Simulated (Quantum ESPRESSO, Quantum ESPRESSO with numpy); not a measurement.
# What limits the mobility in CaF2 (Fluorite)

Aim: how strongly do carriers in CaF2 (Fluorite) couple to the lattice, and what mobility can be expected?

Main program and level: Quantum ESPRESSO 7.5; DFT LDA, scalar-relativistic, plane waves, PseudoDojo norm-conserving pseudopotentials.

The experiments to compare with:

For CaF2, fluorite (Bridgman-grown crystal machined into a cylinder, 81 K), “Microwave characterisation of CaF2 at cryogenic temperatures using a dielectric resonator technique” (2012, arxiv:1209.0110) gives, by TE011 dielectric resonator: static dielectric constant (real relative permittivity at 29.25 GHz, 81 K) 6.505 ± 0.026 [Microwave value at 29.25 GHz; uncertainty dominated by sample dimensions].

Most raw output is cut from this account.

## 1. The starting structure

It takes space group Fm-3m (No. 225, cubic). The conventional cell has a = 5.462 Å, b = 5.462 Å, c = 5.462 Å, α = 90.00°, β = 90.00°, γ = 90.00°. Nearest to Ca lie 8 F at 2.37 Å. Nearest to F lie 4 Ca at 2.37 Å. Farther neighbours and most contacts between anions are not listed.

## 2. Ground state

The self-consistent density of the unstrained cell, on which its band runs build.

Contents of scf.in:

```
 &control
    calculation='scf',
    prefix='x',
    outdir='./tmp',
    pseudo_dir='./pseudo',
    tprnfor=.true.,
    tstress=.true.,
 /
 &system
    ibrav=0,
    nat=3,
    ntyp=2,
    ecutwfc=84.0,
    occupations='fixed',
    nbnd=14,
 /
 &electrons
    conv_thr=1.0d-12,
    mixing_beta=0.7,
    electron_maxstep=100,
 /
ATOMIC_SPECIES
 Ca     40.0780  Ca.upf
 F      18.9984  F.upf
CELL_PARAMETERS angstrom
     0.000000000    2.731000000    2.731000000
     2.731000000    0.000000000    2.731000000
     2.731000000    2.731000000    0.000000000
ATOMIC_POSITIONS crystal
 Ca     0.000000000   0.000000000   0.000000000
 F      0.250000000   0.250000000   0.250000000
 F      0.750000000   0.750000000   0.750000000
K_POINTS automatic
 8 8 8 0 0 0
```

The run is started by

```sh
$ OMP_NUM_THREADS=1 mpirun -n 8 pw.x -nk 8 -in scf.in > scf.out
```

Wall time 4.3 s (8 MPI ranks of Intel Xeon 6975P-C (Granite Rapids), shared host); peak memory 0.08 GiB.

This step gave:

* free energy: -2397.3337 eV
* energy per atom: -799.1112 eV
* volume per atom: 13.58 Å³
* pressure: -6.708 GPa
* gap on the ground-state mesh: 6.947 eV

At this level the gap is 6.95 eV on the k-mesh of the self-consistent run, which can miss the band edges.

## 3. Curvature at the band edges

The curvature is taken from levels at small steps around each extremum, in 13 directions and at two step lengths.

Contents of bands.in:

```
 &control
  verbosity = 'high'
    calculation='bands',
    prefix='x',
    outdir='./tmp',
    pseudo_dir='./pseudo',
 /
 &system
  nbnd = 21
    ibrav=0,
    nat=3,
    ntyp=2,
    ecutwfc=84.0,
    occupations='fixed',
 /
 &electrons
  diago_full_acc = .true.
  diago_thr_init = 1.0d-9
    conv_thr=1.0d-12,
    mixing_beta=0.7,
    electron_maxstep=100,
 /
ATOMIC_SPECIES
 Ca     40.0780  Ca.upf
 F      18.9984  F.upf
CELL_PARAMETERS angstrom
     0.000000000    2.731000000    2.731000000
     2.731000000    0.000000000    2.731000000
     2.731000000    2.731000000    0.000000000
ATOMIC_POSITIONS crystal
 Ca     0.000000000   0.000000000   0.000000000
 F      0.250000000   0.250000000   0.250000000
 F      0.750000000   0.750000000   0.750000000
K_POINTS crystal
 159
   0.000000000  0.000000000  0.000000000 1
   0.000000000  0.003477217  0.003477217 1
   0.003477217  0.000000000  0.003477217 1
   0.003477217  0.003477217  0.000000000 1
   0.002458764  0.002458764  0.004917528 1
  -0.002458764  0.002458764  0.000000000 1
   0.002458764  0.004917528  0.002458764 1
  -0.002458764  0.000000000  0.002458764 1
      [... 151 more points cut here ...]
```

The run is started by

```sh
$ OMP_NUM_THREADS=1 mpirun -n 8 pw.x -nk 8 -in bands.in > bands.out
```

The job ended after 9.7 s (8 MPI ranks; peak memory 0.08 GiB; 75 s of CPU time).

This step gave:

```
gap                             : 6.948 eV
least direct gap at the extrema : 7.206 eV
```

Principal masses from central differences at 0.008 and 0.03 1/Å; none where several bands meet, where no mass tensor could be fitted or where the gap at the point is too small for a parabola; 0.04 and 0.08 1/Å away from Γ, extrapolated to zero step, since the plane-wave count jumps with k. Band extrema:

```csv
band,point,k1,k2,k3,valleys in the zone,degeneracy,E - E_VBM (eV),direct gap there (eV),m1 (m_e),m2 (m_e),m3 (m_e),DOS mass of one valley (m_e),conductivity mass (m_e),non-parabolicity (1/eV)
conduction,Γ,0,0,0,1,1,6.948,7.206,0.545,0.545,0.545,0.545,0.545,-
conduction,X,0,0.5,0.5,3,1,7.899,7.899,1.55,1.87,1.87,1.75,1.75,-
valence,X,0,0.5,0.5,3,1,0,7.899,0.783,7.24,7.24,3.45,1.93,-
```

The refined gap is 6.948 eV, within a few meV of the value on the ground-state mesh.

## 4. Deformation potentials

Levels of different cells share no zero. Differences between bands need none; single edges are taken against the potential at the nuclei and a deep semicore band.

This step: DFT LDA, scalar-relativistic, plane waves, PseudoDojo norm-conserving pseudopotentials (Quantum ESPRESSO with numpy post-processing).

Numbers from this step:

```
bulk modulus                            : 70 GPa
conduction volume potential             : -0.96 eV, from the deepest semicore band
valence volume potential                : 4.933 eV, from the deepest semicore band
C11                                     : 147.8 GPa
C12                                     : 30.7 GPa
C44                                     : 30 GPa
effective acoustic potentials           : 0.96 eV, electrons, as the scattering model takes them: the volume part, with a shear part where a uniaxial potential or b and d were obtained; below cubic symmetry the r.m.s. over the strain directions that were run, each counted once
volume deformation potential of the gap : -5.893 eV, dE_gap/dlnV
pressure coefficient of the gap         : 84.2 meV/GPa
```

Central differences at +-0.01; hydro per unit volume strain; trig: xy = yz = xz; mean over a degenerate set; potential at the nuclei: smooth potential under a Gaussian of 0.2 Å, mean over atoms; neither reference gives absolute potentials. Deformation, by row:

```csv
strain,band,point,kx (Å⁻¹),ky (Å⁻¹),kz (Å⁻¹),"dE/d(strain), from the electrostatic potential at the nuclei (eV)",the same from the deepest semicore band (eV),lowest branch less the mean (eV),highest branch less the mean (eV)
hydro,conduction,Γ,0,0,0,-4.329,-0.96,-,-
hydro,valence,X,-1.15,0,0,1.564,4.933,-,-
zz,conduction,Γ,0,0,0,-4.329,-0.954,-,-
zz,valence,X,-1.15,0,0,3.439,6.814,-,-
zz,valence,X,0,0,-1.15,-2.192,1.183,-,-
trig,conduction,Γ,0,0,0,-0.006,-0.031,-,-
trig,valence,X,-1.15,0,0,-0.03,-0.055,-,-
```

One per cent more volume, by uniform scaling, moves the gap of 6.95 eV by -59 meV.

## 5. Linear response at Γ

Polar scattering is set by the two dielectric constants and the longitudinal optical modes, which linear response at the zone centre gives.

This step: DFT LDA, scalar-relativistic, plane waves, PseudoDojo norm-conserving pseudopotentials (Quantum ESPRESSO 7.5).

Contents of ph.in:

```
phonons
 &inputph
    prefix='x',
    outdir='./tmp',
    fildyn='g.dyn',
    tr2_ph=1.0d-16,
    epsil=.true.,
 /
0.000000000 0.000000000 0.000000000
```

scf.in is that of step 2.

The run is started by

```sh
$ OMP_NUM_THREADS=1 mpirun -n 8 ph.x -nk 8 -in ph.in > ph.out
```

The job ended after 65 s (8 MPI ranks; peak memory 0.32 GiB; 8.6 min of CPU time).

ε∞:

```
2.31 0.00 0.00
0.00 2.31 0.00
0.00 0.00 2.31
```

Born charge (rows field, columns displacement), before the sum rule (e), principal values of the symmetric part by kind of site:

```csv
atom,atoms with these values,low,middle,high,mean
Ca1,1,2.36,2.36,2.36,2.36
F2,2,-1.18,-1.18,-1.18,-1.18
```

In full for F2:

```
-1.18  0.00  0.00
 0.00 -1.18  0.00
 0.00  0.00 -1.18
```

Normalised displacements of the dynamical-matrix file; no sum rule. Modes at Γ, with each element's share of the kinetic energy:

```csv
mode,frequency (cm⁻¹),symmetry,Ca %,F %
1,3.5,T_1u G_15 G_4- I,51,49
2,3.5,T_1u G_15 G_4- I,51,49
3,3.5,T_1u G_15 G_4- I,51,49
4,222.7,T_1u G_15 G_4- I,49,51
5,222.7,T_1u G_15 G_4- I,49,51
6,222.7,T_1u G_15 G_4- I,49,51
7,297.5,T_2g G_25' G_5+ R,0,100
8,297.5,T_2g G_25' G_5+ R,0,100
9,297.5,T_2g G_25' G_5+ R,0,100
```

Displacements in mode 6 (222.7 cm⁻¹), the largest set to 1:
```
Ca1 -0.67  0.73 -0.95
F2   0.71 -0.77  1.00
F3   0.71 -0.77  1.00
```

Displacements in mode 8 (297.5 cm⁻¹), the largest set to 1:
```
Ca1  0.00  0.00  0.00
F2  -0.52  1.00  0.92
F3   0.52 -1.00 -0.92
```

The ε∞ is isotropic, 2.31. Mean Born charge (rows field, columns displacement), before the sum rule: Ca1 2.36, F2 -1.18 e.

## 6. dynmat.x

The dynamical matrix is diagonalised with the sum rule, and the modes' dipoles give the ionic part of the static constant.

Contents of dynmat.in:

```
 &input
    fildyn='g.dyn',
    asr='simple',
    fileig='dynmat.eig',
    lperm=.true.,
 /
```

The run is started by

```sh
$ dynmat.x -in dynmat.in > dynmat.out
```

It took 0.64 s on 1 thread; peak memory 0.32 GiB.

Unit eigenvectors of the mass-weighted matrix after the sum rule; no LO-TO term. The modes at Γ (shares of kinetic energy by element, %):

```csv
mode,frequency (cm⁻¹),symmetry,Ca %,F %
1,0.0,T_1u G_15 G_4- I,51,49
2,0.0,T_1u G_15 G_4- I,51,49
3,0.0,T_1u G_15 G_4- I,51,49
4,222.6,T_1u G_15 G_4- I,49,51
5,222.6,T_1u G_15 G_4- I,49,51
6,222.6,T_1u G_15 G_4- I,49,51
7,297.5,T_2g G_25' G_5+ R,0,100
8,297.5,T_2g G_25' G_5+ R,0,100
9,297.5,T_2g G_25' G_5+ R,0,100
```

Each mode apart, no LO-TO term. Infrared lines, with heights relative to the strongest:

```csv
position (cm⁻¹),lines merged,label,"IR intensity, relative"
223,3,T_1u G_15 G_4- I,100
298,3,T_2g G_25' G_5+ R,0.0
```

ε₀ (ions relaxed, fixed cell):

```
9.29 0.00 0.00
0.00 9.29 0.00
0.00 0.00 9.29
```

The highest mode in this list at Γ, 297.5 cm⁻¹, is mostly motion of F (100 % of the kinetic energy). The infrared spectrum is led by the line at 223 cm⁻¹ (T_1u G_15 G_4- I).

## 7. Zone-centre modes with the field of longitudinal waves

Contents of dynmat.in:

```
 &input
    fildyn='g.dyn',
    asr='simple',
    fileig='dynmat.eig',
    q(1)=1.0,
    q(2)=0.0,
    q(3)=0.0,
 /
```

The run is started by

```sh
$ dynmat.x -in dynmat.in > dynmat.out
```

Run time: 0.63 s. Hardware: 1 thread; peak memory 0.32 GiB.

## 8. Polaron and mobility models

The masses and dielectric data now enter closed formulas: Feynman's polaron for polar coupling.

This step: DFT LDA, scalar-relativistic, plane waves, PseudoDojo norm-conserving pseudopotentials (Quantum ESPRESSO with numpy post-processing).

This step gave:

```yaml
electron_hydrogenic_level: 85.9 meV, effective-mass donor or acceptor, conductivity mass and static constant
electron_bohr_radius: 9.02 Å
```

Isotropic Froehlich model, one effective LO mode; binding, v, w, mass and radius near 0 K, while the mobility takes v and w at 300 K. Polarons, by row:

```csv
carrier,Froehlich alpha,alpha hw (meV),Feynman binding energy (meV),v,w,model mass v²/w² (band masses),radius (Å),Hellwarth mobility at 300 K (cm²/Vs)
electron,3.76,208,222,3.57,2.36,2.29,13.7,8.29
hole,9.46,523,691,11.1,1.23,81.8,2.33,0.321
```

Polar modes alone. Electron mobility, Hellwarth polaron against temperature:

```csv
temperature (K),"electron mobility, Hellwarth polaron (cm²/Vs)"
100,267
150,43.9
200,18.6
300,8.29
400,5.77
500,4.73
700,3.84
```

Polar modes alone. The hole mobility, Hellwarth polaron by temperature:

```csv
temperature (K),"hole mobility, Hellwarth polaron (cm²/Vs)"
100,38.7
150,4.35
200,1.29
300,0.321
400,0.154
500,0.107
700,0.0864
```

Formulas: α = (e²/4πε₀ħ)(1/ε∞ − 1/ε₀)√(m/2ħω) with the density-of-states mass of one valley; Feynman's variational v and w at temperature (Ōsaka), with Hellwarth's mobility on the conductivity mass; acoustic rate ∝ D² kT g(E)/C; Brooks–Herring impurities; elastic rates added at each energy, and the polar term solved with its in-scattering on Rode's ladder of energies E ± ħω; hydrogenic level 13.6 eV · m/ε₀² on the conductivity mass.

The models took:

| Quantity | Value |
| --- | --- |
| masses from | DFT LDA, scalar-relativistic, plane waves, PseudoDojo norm-conserving pseudopotentials  |
| coupling from | DFT LDA, scalar-relativistic, plane waves, PseudoDojo norm-conserving pseudopotentials  |
| ε∞ | 2.312  |
| ε static | 9.294  |
| LO energy | 55.34 meV, effective (Hellwarth-Biaggio B) |
| longitudinal modulus | 125 GPa |
| potential reference | deepest semicore band  |
| electron DOS mass | 0.545 m_e, one valley and band |
| electron conductivity mass | 0.545 m_e |
| electron valleys or bands | 1  |
| hole DOS mass | 3.45 m_e, one valley and band |
| hole conductivity mass | 1.93 m_e |
| hole valleys or bands | 3  |

## 9. What came out

| Item | Value |
| --- | --- |
| electron polaron | α = 3.76, binding 222 meV, Hellwarth mobility (polar modes) 8.29 cm²/Vs at 300 K |
| hole polaron | α = 9.46, binding 691 meV, Hellwarth mobility (polar modes) 0.321 cm²/Vs at 300 K |
| electron hydrogenic level | 85.9 meV, effective-mass donor or acceptor, conductivity mass and static constant |
| electron bohr radius | 9.02 Å |

In words: The electron couples with intermediate strength. The hole couples strongly (α over 6): the continuum model fails near the lattice spacing, and a small polaron is likely. No relaxation-time mobility is given for the electron: its polar coupling is too strong for a scattering picture. No relaxation-time mobility is given for the hole: its polar coupling is too strong for a scattering picture. The continuum model cannot tell whether a carrier traps itself on a few atoms, as holes do in many halides and oxides. The polaron radius of the hole lies under the size of the cell, where the continuum picture fails. These are closed-form models on parabolic, isotropic bands, good for trends. They leave out intervalley, optical deformation and piezoelectric scattering, so where polar coupling is weak the mobilities can be several times too high, for holes up to ten times. Semilocal functionals usually give gaps that are too small, and light masses that are too light along with them.

Comparison with the measured values:

```
                                       quantity  measured  LDA PseudoDojo norm-conserving, Quantum ESPRESSO
static dielectric constant (mean of the tensor)     6.505                                    9.29 (+42.9 %)
```

Measured values from arxiv:1209.0110 (2012).

How well it matches: The static dielectric constant is off by +42.9 %: a clear miss. The grades are ours: good and fair within 10 and 25 % for the static dielectric constant. Zero-point motion and thermal motion (measured at up to 81 K) are not in the computed static dielectric constant. No cell relaxation is part of this session.

[Launcher and loader lines and one remark on files are left out of these logs.]

[Logs are printed without paths, hosts, clocks, repeated set-up lines and the standing remarks that a program may print on its own settings, such as how far it seeks lower states.]

[Hosts, paths, dates, database ids (printed as entryN), source tags and the programs' standing remarks are cut or masked in the printed files.]
